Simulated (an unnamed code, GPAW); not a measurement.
## Energy-loss spectra of Te2Pd (model structure) at finite momentum

What would EELS show for Te2Pd (model structure) at finite q? The structure is a model built here, which may or may not match a known phase. The cell is first relaxed with the unnamed code.

Main program and level: GPAW 26.7.0; DFT, LDA, plane-wave PAW (GPAW data sets), scalar-relativistic, RPA, finite momentum transfer.

Most raw output is cut from this account.

### 1. The starting structure

The cell holds 3 atoms: 2 Te and 1 Pd. Cell: a = 3.991 Å, b = 3.991 Å, c = 29.276 Å, α = 90.0°, β = 90.0°, γ = 120.0°. All Ni replaced by Pd in a single layer of NiTe2. Vacuum lies along c. The height across the vacuum is the one that the program set for its solve, not the one typed.

### 2. Relaxation

The structure was built or cut out here, so it is relaxed before any spectrum is computed.

This step: DFT, LDA, plane-wave PAW, default files, scalar-relativistic, relaxation (unnamed code).

Contents of input.yaml:

```yaml
crystal:
  lattice:
    - [3.9913087489, 2.9e-09, 0.0]
    - [-1.995654377, 3.4565747695, 0.0]
    - [0.0, 0.0, 18.6485]
  atoms:
    - { symbol: Te, position: [0.0, 0.0, 0.57340769] }
    - { symbol: Te, position: [0.6666666667, 0.3333333333, 0.42659231] }
    - { symbol: Pd, position: [0.3333333333, 0.6666666667, 0.5] }
  periodic: [true, true, false]
kpoints:
  mp_grid: { grid: [7, 7, 1] }
scf:
  occupations: { method: fermi_dirac, width: 0.05 }
hamiltonian:
  xc: lda
output:
  forces: true
  stress: true
relax:
  f_tol: 0.02
  max_steps: 50
  cell: {}
```

On the command line:

```bash
> dft run input.yaml --threads 1 --pin off --max-ram 4096MiB --backend cpu --events-out ev --progress --plain --runs-dir out
```

Wall time 31 s (1 thread of Arm Neoverse V2, shared host); peak memory 0.49 GiB.

With the open boundary the program solves in a cell lengthened to 29.3 Å along the normal; volumes below are of that cell.

Relaxation path:

| step | energy less that of the first step (eV) | largest force component (eV/Å) | volume (Å³) |
| --- | --- | --- | --- |
| 1 | 0.0000 | 0.4096 | 403.90 |
| 2 | 0.1030 | 1.2399 | 394.65 |
| 3 | -0.0319 | 0.0403 | 395.42 |
| 4 | -0.0340 | 0.0241 | 391.65 |
| 5 | -0.0341 | 0.0055 | 390.96 |
| 6* | -0.0335 | 0.0055 | 390.96 |

Relaxation steps marked * repeat the geometry before them on a plane-wave basis chosen anew for their cell, so energy and pressure can jump there. Relaxation step 2 was tried and not accepted.

The run keeps the 12 symmetry operations that it works with, so distortions that break them were not tested.

| cell as run | before | after | change |
| --- | --- | --- | --- |
| a (Å) | 3.991 | 3.927 | -1.6 % |
| b (Å) | 3.991 | 3.927 | -1.6 % |

The relaxed structure:

```
Te Pd
1.0
     3.92688    0.00000    0.00000
    -1.96344    3.40078    0.00000
     0.00000    0.00000   29.27577
Te Pd
2 1
Direct
  0.00000 0.00000 0.36501
  0.66667 0.33333 0.27198
  0.33333 0.66667 0.31850
```

The relaxation ends with a largest force component of 0.0055 eV/Å.

### 3. Ground state

First the ground state: is it a metal or has it a gap?

This step: DFT, LDA, plane-wave PAW (GPAW data sets), scalar-relativistic, ground state (GPAW 26.7.0).

The cell differs from the one that the last finished run ended in (c 29.276 → 18.648 Å).

Contents of gs.py:

```python
from ase import Atoms
from ase.dft.bandgap import bandgap
from gpaw import GPAW, PW, FermiDirac

atoms = Atoms(['Te', 'Te', 'Pd'],
              cell=[[3.926883582501, 0.000000002864, 0.000000000000],
                    [-1.963441793731, 3.400780938717, 0.000000000000],
                    [0.000000000000, 0.000000000000, 18.648500000000]],
              scaled_positions=[[1.000000000000, 1.000000000000, 0.573019159500],
                                [0.666666666667, 0.333333333333, 0.426980840500],
                                [0.333333333333, 0.666666666667, 0.500000000000]],
              pbc=[True, True, False])
atoms.calc = GPAW(mode=PW(500), xc='LDA', kpts={'size': (7, 7, 1), 'gamma': True},
                  occupations=FermiDirac(0.05), maxiter=150, txt='gs.txt')
print('energy (eV)', atoms.get_potential_energy())
print('Fermi level (eV)', atoms.calc.get_fermi_level())
print('valence electrons', atoms.calc.get_number_of_electrons())
print('gap (eV)', bandgap(atoms.calc, output=None)[0])
print('direct gap (eV)', bandgap(atoms.calc, direct=True, output=None)[0])
atoms.calc.write('gs.gpw')
```

On the command line:

```bash
> OMP_NUM_THREADS=1 python gs.py
```

Read-outs, printed or worked out from the files:

- energy: -13.56 eV
- Fermi energy: -0.9930 eV
- gap on the k-mesh: 0.2774 eV
- direct gap on the mesh: 1.026 eV
- electrons: 28

There is a gap, 0.28 eV on this mesh (points off the mesh can give less).

### 4. Bands for the response

The response needs many more empty bands than the density does.

This step: DFT, LDA, plane-wave PAW (GPAW data sets), scalar-relativistic, bands at fixed density (GPAW 26.7.0).

Contents of nscf.py:

```python
from ase.dft.bandgap import bandgap
from gpaw import GPAW, FermiDirac

calc = GPAW('gs.gpw').fixed_density(kpts={'size': (24, 24, 1), 'gamma': True}, nbands=60, convergence={'bands': 54},
                                    occupations=FermiDirac(0.001), txt='nscf.txt')
print('gap (eV)', bandgap(calc, output=None)[0])
print('direct gap (eV)', bandgap(calc, direct=True, output=None)[0])
print('top band over the Fermi level (eV)', min(calc.get_eigenvalues(kpt=k)[53] for k in range(len(calc.get_ibz_k_points()))) - calc.get_fermi_level())
calc.write('full.gpw', mode='all')
```

On the command line:

```bash
> OMP_NUM_THREADS=1 python nscf.py
```

This step gave:

| Property | Result |
| --- | --- |
| gap on the k-mesh | 0.1899 eV |
| direct gap on the mesh | 0.6080 eV |

### 5. Loss at finite momentum

At finite momentum transfer the loss function −Im 1/ε shows plasmons and single-particle transitions.

This step: DFT, LDA, plane-wave PAW (GPAW data sets), scalar-relativistic, RPA, finite momentum transfer (GPAW 26.7.0).

Contents of eels.py:

```python
import numpy as np
from gpaw.response.df import DielectricFunction

df = DielectricFunction('full.gpw', frequencies={'type': 'nonlinear', 'domega0': 0.03, 'omega2': 8},
                        ecut=30,
                        eta=0.15,
                        nbands=54,
                        truncation='2D',
                        txt='df.txt')
for i, q_c in enumerate([[0.0416666667, 0.0000000000, 0.0000000000], [0.0833333333, 0.0000000000, 0.0000000000], [0.2083333333, 0.0000000000, 0.0000000000], [0.3333333333, 0.0000000000, 0.0000000000], [0.5000000000, 0.0000000000, 0.0000000000]]):
    df.get_eels_spectrum(xc='RPA', q_c=np.array(q_c), filename=f'eels_{i}.csv')
```

On the command line:

```bash
> OMP_NUM_THREADS=1 python eels.py
```

Read-outs, printed or worked out from the files:

```
centre of weight of the strongest loss peak in the window : 3.774 eV
```

The loss function −Im 1/ε(q,E) has structure finer than the step of the table below, so its rows give means over 1 eV, whole bins alone (the curve runs from 0 to 17.0 eV). Peaks (eV: height): q = 0.08 Å⁻¹ 3.7: 1.71, 7.4: 1.64, 10.4: 1.27; q = 0.15 Å⁻¹ 3.8: 0.714, 7.6: 0.874, 10.7: 0.990, 14.2: 0.888; q = 0.38 Å⁻¹ 15.8: 0.677; q = 0.62 Å⁻¹ 7.0: 0.215; q = 0.92 Å⁻¹ 7.3: 0.144.

The momentum lies along (0.87, 0.50, 0.00); shown as far as the bands summed reach, 17 eV; for a sheet the height is as the program scales it. The loss function −Im 1/ε(q,E) by energy loss; means over each step:

| energy loss (eV) | q = 0.08 Å⁻¹ | q = 0.15 Å⁻¹ | q = 0.38 Å⁻¹ | q = 0.62 Å⁻¹ | q = 0.92 Å⁻¹ |
| --- | --- | --- | --- | --- | --- |
| 1 | 0.154 | 0.0561 | 0.0200 | 0.0112 | 0.00808 |
| 2 | 0.480 | 0.160 | 0.0505 | 0.0418 | 0.0284 |
| 3 | 0.814 | 0.287 | 0.102 | 0.0712 | 0.0582 |
| 4 | 1.23 | 0.580 | 0.180 | 0.102 | 0.0585 |
| 5 | 0.678 | 0.409 | 0.190 | 0.110 | 0.0680 |
| 6 | 0.956 | 0.444 | 0.238 | 0.162 | 0.103 |
| 7 | 1.40 | 0.638 | 0.243 | 0.205 | 0.133 |
| 8 | 1.33 | 0.818 | 0.260 | 0.155 | 0.122 |
| 9 | 1.02 | 0.751 | 0.283 | 0.156 | 0.106 |
| 10 | 1.12 | 0.796 | 0.336 | 0.191 | 0.120 |
| 11 | 1.10 | 0.944 | 0.409 | 0.218 | 0.139 |
| 12 | 0.948 | 0.954 | 0.476 | 0.265 | 0.151 |
| 13 | 0.742 | 0.801 | 0.500 | 0.292 | 0.170 |
| 14 | 0.765 | 0.853 | 0.533 | 0.341 | 0.205 |
| 15 | 0.622 | 0.819 | 0.616 | 0.387 | 0.225 |
| 16 | 0.485 | 0.673 | 0.667 | 0.460 | 0.277 |

### 6. What came out

| Property | Result |
| --- | --- |
| centre of weight of the strongest loss peak in the window (loss at finite momentum, q = 0.08 per Å) | 3.77 eV |

In words: At q = 0.08 Å⁻¹ the loss function has distinct maxima near 3.7 eV, 7.5 eV, 10.4 eV and 14.1 eV. Heights and fine structure depend on the k-mesh and the broadening typed. Spin-orbit coupling is left out although heavy atoms are present. The window ends at 17 eV, and stronger loss can lie above it. Excitons are missing, and the LDA gap shifts the onset of loss.

[Machine, clock and banner lines and Python warnings are left out of the logs.]

[Logs are printed without paths, hosts, clocks, repeated set-up lines and the standing remarks that a program may print on its own settings, such as how far it seeks lower states.]

[Hosts, paths, dates, database ids (printed as entryN), source tags and the programs' standing remarks are cut or masked in the printed files.]
